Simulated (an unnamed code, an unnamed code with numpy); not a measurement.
# GaP: band edges against volume, part 3 of 3

How do the gap and the masses of GaP follow its volume? The cell was relaxed beforehand at this level; its volume lies 0.1 % over that of the starting entry.

unnamed code; DFT r2SCAN, spin-orbit coupling, plane waves, PAW; PAW set soft_1.

So far, gap (eV): step 4 (band edges, V/V0 = 1) 1.82; step 10 (cell volume -4.0 %) 1.75; step 12 (cell volume +4.0 %) 1.88; step 14 (cell volume -6.0 %) 1.70; step 16 (cell volume +6.0 %) 1.83.

### 18. Band edges, V/V0 = 0.91

input.yaml reads:

```yaml
crystal:
  lattice:
    - [0.0, 2.6413924636, 2.6413924636]
    - [2.6413924636, 0.0, 2.6413924636]
    - [2.6413924636, 2.6413924636, 0.0]
  atoms:
    - { symbol: Ga, position: [0.0, 0.0, 0.0] }
    - { symbol: P, position: [0.75, 0.75, 0.75] }
kpoints:
  mp_grid: { grid: [8, 8, 8] }
hamiltonian:
  xc: r2scan
  pseudopotentials: { kind: paw_fr, paw: { folder: soft_1 } }
scf:
  occupations: { method: gaussian, width: 0.01 }
  n_extra_bands: 16
output:
  eigenvalues: true
  eigenstates:
    kpoints:
      - [0.0, 0.433480998, 0.433480998]
      - [0.0, 0.436844123, 0.436844123]
      - [0.003363125, 0.433480998, 0.436844123]
      - [0.003363125, 0.436844123, 0.433480998]
      - [0.002378089, 0.435859087, 0.438237175]
      - [-0.002378089, 0.435859087, 0.433480998]
      - [0.002378089, 0.438237175, 0.435859087]
      - [-0.002378089, 0.433480998, 0.435859087]
      [... 204 more points cut here ...]
magnetization:
  noncollinear: true
  spin_orbit: true
checkpoint:
  read: start.run
  write: ck
  compress: false
  write_wavefunctions: false
  write_every: 100000
```

Run with:

```console
$ dft run input.yaml --threads 4 --pin off --max-ram 9216MiB --backend cpu --events-out ev --progress --plain --runs-dir out
```

Numbers of over 12 decimals in the logs are rounded to 6 here.

The program printed:

```text
[...]
Crystal: 2 atoms, lattice volume = 36.858 Å³
Basis set: ecut = 500 eV, 941 PW (Γ), exchange–correlation on 120×120×120 points (64 copies of the dense FFT grid, shifted against one another)
Bands: 34, of which v1, the nominal top of the filled ones, is band 18 counted from 1 (17 counted from 0)
Symmetry: 24 space group operations + 24 with time reversal
[...]
k-point 0: bands = [... 14 lower, 8.1638, 8.1638, 8.1638, 8.1638, 11.3472, 11.3472, 12.1485, 12.1485, ... 12 higher]
  k-point 1: bands = [... 14 lower, 7.8276, 7.8276, 7.8855, 7.8901, 11.5163, 11.5163, 12.6182, 12.6182, ... 12 higher]
  k-point 2: bands = [... 14 lower, 7.3108, 7.3108, 7.3745, 7.3801, 11.0129, 11.0129, 13.1880, 13.1880, ... 12 higher]
  k-point 28: bands = [... 14 lower, 3.9317, 3.9485, 4.0731, 4.1257, 13.1843, 13.1903, 13.8287, 13.8540, ... 12 higher]
[key lines of the parts left out:]
SCF converged after 3 iterations
Magnetization: |M| = 0.0000 μB,  M = (+0.0000, +0.0000, +0.0000) μB
Free energy (F): -4547.668643 eV
Fermi energy:    8.999562 eV
```

Run time: 32 s. Hardware: 4 threads of Intel Xeon at 2.50GHz (Skylake/Cascade Lake), shared host; peak memory 0.71 GiB.

Principal masses from central differences at 0.008 and 0.03 1/Å; none where several bands meet, where no mass tensor could be fitted or where the gap at the point is too small for a parabola. Band extrema:

| band | point | k1 | k2 | k3 | valleys in the zone | degeneracy | E - E_VBM (eV) | direct gap there (eV) | m1 (m_e) | m2 (m_e) | m3 (m_e) | DOS mass of one valley (m_e) | conductivity mass (m_e) | non-parabolicity (1/eV) |
| --- | --- | --- | --- | --- | --- | --- | --- | --- | --- | --- | --- | --- | --- | --- |
| conduction | Γ-X 0.87 | 0 | 0.4335 | 0.4335 | 6 | 2 | 1.636 | 4.729 | 0.219 | 0.219 | 1.22 | 0.388 | 0.302 | - |
| conduction | L | 0 | 0.5 | 0 | 4 | 2 | 2.323 | 3.639 | 0.145 | 0.145 | 1.8 | 0.335 | 0.209 | - |
| conduction | Γ | 0 | 0 | 0 | 1 | 2 | 3.183 | 3.183 | 0.169 | 0.169 | 0.169 | 0.169 | 0.169 | - |
| valence | Γ | 0 | 0 | 0 | 1 | 4 | 0 | 3.183 | - | - | - | - | - | - |

The gap is 1.636 eV, -184 meV against the first member of the series.

### 19. Cell, V/V0 = 0.88

The cell differs from the one that the last finished run ended in (a 3.735 → 3.694 Å, b 3.735 → 3.694 Å, c 3.735 → 3.694 Å).

input.yaml, the sections that differ from step 18:

```yaml
crystal:
  lattice:
    - [0.0, 2.612041229, 2.612041229]
    - [2.612041229, 0.0, 2.612041229]
    - [2.612041229, 2.612041229, 0.0]
  atoms:
    - { symbol: Ga, position: [0.0, 0.0, 0.0] }
    - { symbol: P, position: [0.75, 0.75, 0.75] }
scf:
  occupations: { method: gaussian, width: 0.02 }
output:
  forces: true
  stress: true
  eigenvalues: true
# kpoints, hamiltonian, magnetization: as in step 18
# checkpoint: removed
```

The program printed:

```text
[...]
Crystal: 2 atoms, lattice volume = 35.643 Å³
Basis set: ecut = 500 eV, 893 PW (Γ), exchange–correlation on 108×108×108 points (64 copies of the dense FFT grid, shifted against one another)
Bands: 26, of which v1, the nominal top of the filled ones, is band 18 counted from 1 (17 counted from 0)
[...]
k-point 1: bands = [... 14 lower, 8.2913, 8.2913, 8.3502, 8.3551, 12.1345, 12.1345, 13.0902, 13.0902, ... 4 higher]
  k-point 2: bands = [... 14 lower, 7.7508, 7.7508, 7.8159, 7.8218, 11.6017, 11.6017, 13.6695, 13.6695, ... 4 higher]
  k-point 28: bands = [... 14 lower, 4.2255, 4.2422, 4.3597, 4.4137, 13.6650, 13.6720, 14.4465, 14.4712, ... 4 higher]
[key lines of the parts left out:]
SCF converged after 7 iterations
Magnetization: |M| = 0.0000 μB,  M = (+0.0000, +0.0000, +0.0000) μB
Free energy (F): -4547.574369 eV
Fermi energy:    9.437651 eV
P = ⅓ Tr σ = 14.8143 GPa (148.143 kbar)
```

Wall time 8.6 s (4 threads); peak memory 0.58 GiB; 27 s of CPU time.

The pressure is 14.81 GPa.

The run ends at a pressure of 14.81 GPa.

### 20. Band edges, V/V0 = 0.88

input.yaml, the sections that differ from step 19:

```yaml
scf:
  occupations: { method: gaussian, width: 0.01 }
  n_extra_bands: 16
output:
  eigenvalues: true
  eigenstates:
    kpoints:
      - [0.0, 0.436710668, 0.436710668]
      - [0.0, 0.440036422, 0.440036422]
      - [0.003325754, 0.436710668, 0.440036422]
      - [0.003325754, 0.440036422, 0.436710668]
      - [0.002351663, 0.439062332, 0.441413995]
      - [-0.002351663, 0.439062332, 0.436710668]
      - [0.002351663, 0.441413995, 0.439062332]
      - [-0.002351663, 0.436710668, 0.439062332]
      [... 204 more points cut here ...]
checkpoint:
  read: start.run
  write: ck
  compress: false
  write_wavefunctions: false
  write_every: 100000
# crystal, kpoints, hamiltonian, magnetization: as in step 19
```

The program printed:

```text
[...]
Crystal: 2 atoms, lattice volume = 35.643 Å³
Basis set: ecut = 500 eV, 893 PW (Γ), exchange–correlation on 108×108×108 points (64 copies of the dense FFT grid, shifted against one another)
Bands: 34, of which v1, the nominal top of the filled ones, is band 18 counted from 1 (17 counted from 0)
Symmetry: 24 space group operations + 24 with time reversal
[...]
k-point 0: bands = [... 14 lower, 8.6441, 8.6441, 8.6441, 8.6441, 12.1336, 12.1336, 12.6000, 12.6000, ... 12 higher]
  k-point 1: bands = [... 14 lower, 8.2913, 8.2913, 8.3502, 8.3551, 12.1345, 12.1345, 13.0903, 13.0903, ... 12 higher]
  k-point 2: bands = [... 14 lower, 7.7508, 7.7508, 7.8159, 7.8219, 11.6017, 11.6017, 13.6696, 13.6696, ... 12 higher]
  k-point 28: bands = [... 14 lower, 4.2255, 4.2423, 4.3597, 4.4137, 13.6650, 13.6720, 14.4465, 14.4713, ... 12 higher]
[key lines of the parts left out:]
SCF converged after 3 iterations
Magnetization: |M| = 0.0000 μB,  M = (+0.0000, +0.0000, +0.0000) μB
Free energy (F): -4547.574369 eV
Fermi energy:    9.437713 eV
```

The job ended after 32 s (4 threads; peak memory 0.67 GiB).

Principal masses from central differences at 0.008 and 0.03 1/Å; none where several bands meet, where no mass tensor could be fitted or where the gap at the point is too small for a parabola. Band extrema:

| band | point | k1 | k2 | k3 | valleys in the zone | degeneracy | E - E_VBM (eV) | direct gap there (eV) | m1 (m_e) | m2 (m_e) | m3 (m_e) | DOS mass of one valley (m_e) | conductivity mass (m_e) | non-parabolicity (1/eV) |
| --- | --- | --- | --- | --- | --- | --- | --- | --- | --- | --- | --- | --- | --- | --- |
| conduction | Γ-X 0.87 | 0 | 0.4367 | 0.4367 | 6 | 2 | 1.558 | 4.796 | 0.217 | 0.217 | 1.32 | 0.396 | 0.301 | - |
| conduction | L | 0 | 0.5 | 0 | 4 | 2 | 2.43 | 3.805 | 0.148 | 0.148 | 1.95 | 0.349 | 0.214 | - |
| conduction | Γ | 0 | 0 | 0 | 1 | 2 | 3.49 | 3.49 | 0.185 | 0.185 | 0.185 | 0.185 | 0.185 | - |
| valence | Γ | 0 | 0 | 0 | 1 | 4 | 0 | 3.49 | - | - | - | - | - | - |

The gap is 1.558 eV, -261 meV against the first member of the series.

### 21. The series

This step: DFT r2SCAN, spin-orbit coupling, plane waves, PAW; PAW set soft_1 (unnamed code with numpy post-processing).

Volume imposed; symmetry fixes shape and sites; hole masses are thermal values and scatter by a few per cent. Series, by row:

| V/V0 | strain of the first free axis | strain of the second free axis | pressure (GPa) | volume (Å³/atom) | gap (eV) | VBM | CBM | electron conductivity mass (m_e) | hole conductivity mass (m_e) | next valence level below the top (eV) |
| --- | --- | --- | --- | --- | --- | --- | --- | --- | --- | --- |
| 0.88 | - | - | 14.81 | 17.82 | 1.558 | Γ | Γ-X 0.87 | 0.301 | 0.429 | 0.0859 |
| 0.91 | - | - | 10.17 | 18.43 | 1.636 | Γ | Γ-X 0.87 | 0.302 | 0.447 | 0.0846 |
| 0.94 | - | - | 6.22 | 19.04 | 1.704 | Γ | Γ-X 0.86 | 0.302 | 0.466 | 0.0834 |
| 0.96 | - | - | 3.92 | 19.44 | 1.746 | Γ | Γ-X 0.86 | 0.303 | 0.477 | 0.0826 |
| 0.98 | - | - | 1.86 | 19.85 | 1.784 | Γ | Γ-X 0.86 | 0.304 | 0.49 | 0.0819 |
| 1 | - | - | 0 | 20.25 | 1.819 | Γ | Γ-X 0.85 | 0.305 | 0.501 | 0.0812 |
| 1.02 | - | - | -1.67 | 20.66 | 1.851 | Γ | Γ-X 0.85 | 0.306 | 0.513 | 0.0805 |
| 1.04 | - | - | -3.16 | 21.06 | 1.88 | Γ | Γ-X 0.84 | 0.305 | 0.524 | 0.0798 |
| 1.06 | - | - | -4.5 | 21.47 | 1.826 | Γ | L | 0.198 | 0.534 | 0.0792 |

### 22. Summary of results

```
V/V0 = 0.88 : gap 1.558 eV, electron conductivity mass 0.301 mₑ, pressure 14.8 GPa
V/V0 = 0.91 : gap 1.636 eV, electron conductivity mass 0.302 mₑ, pressure 10.2 GPa
V/V0 = 0.94 : gap 1.704 eV, electron conductivity mass 0.302 mₑ, pressure 6.2 GPa
V/V0 = 0.96 : gap 1.746 eV, electron conductivity mass 0.303 mₑ, pressure 3.9 GPa
V/V0 = 0.98 : gap 1.784 eV, electron conductivity mass 0.304 mₑ, pressure 1.9 GPa
V/V0 = 1    : gap 1.819 eV, electron conductivity mass 0.305 mₑ, pressure 0.0 GPa
V/V0 = 1.02 : gap 1.851 eV, electron conductivity mass 0.306 mₑ, pressure -1.7 GPa
V/V0 = 1.04 : gap 1.880 eV, electron conductivity mass 0.305 mₑ, pressure -3.2 GPa
V/V0 = 1.06 : gap 1.826 eV, electron conductivity mass 0.198 mₑ, pressure -4.5 GPa
```

In words: A parabola through the 5 volumes nearest rest with the conduction minimum at Γ–X gives dE_g/dlnV = 1.67 eV at V/V0 = 1, and the pressures give a bulk modulus of 88 GPa there, so the gap moves by -19 meV/GPa. The structure type is kept, and no dislocations or phase changes relieve the strain. Masses in the series are curvatures where the edge is a single band and thermal averages where it is degenerate or crowded, so they are not all alike in kind. Semilocal functionals usually give gaps that are too small, and light masses that are too light along with them. The PAW files were made for PBE, whichever functional acts on the valence electrons.

[Launcher and loader lines and one remark on files are left out of these logs.]

[Logs are printed without paths, hosts, clocks, repeated set-up lines and the standing remarks that a program may print on its own settings, such as how far it seeks lower states.]

[Hosts, paths, dates, database ids (printed as entryN), source tags and the programs' standing remarks are cut or masked in the printed files.]
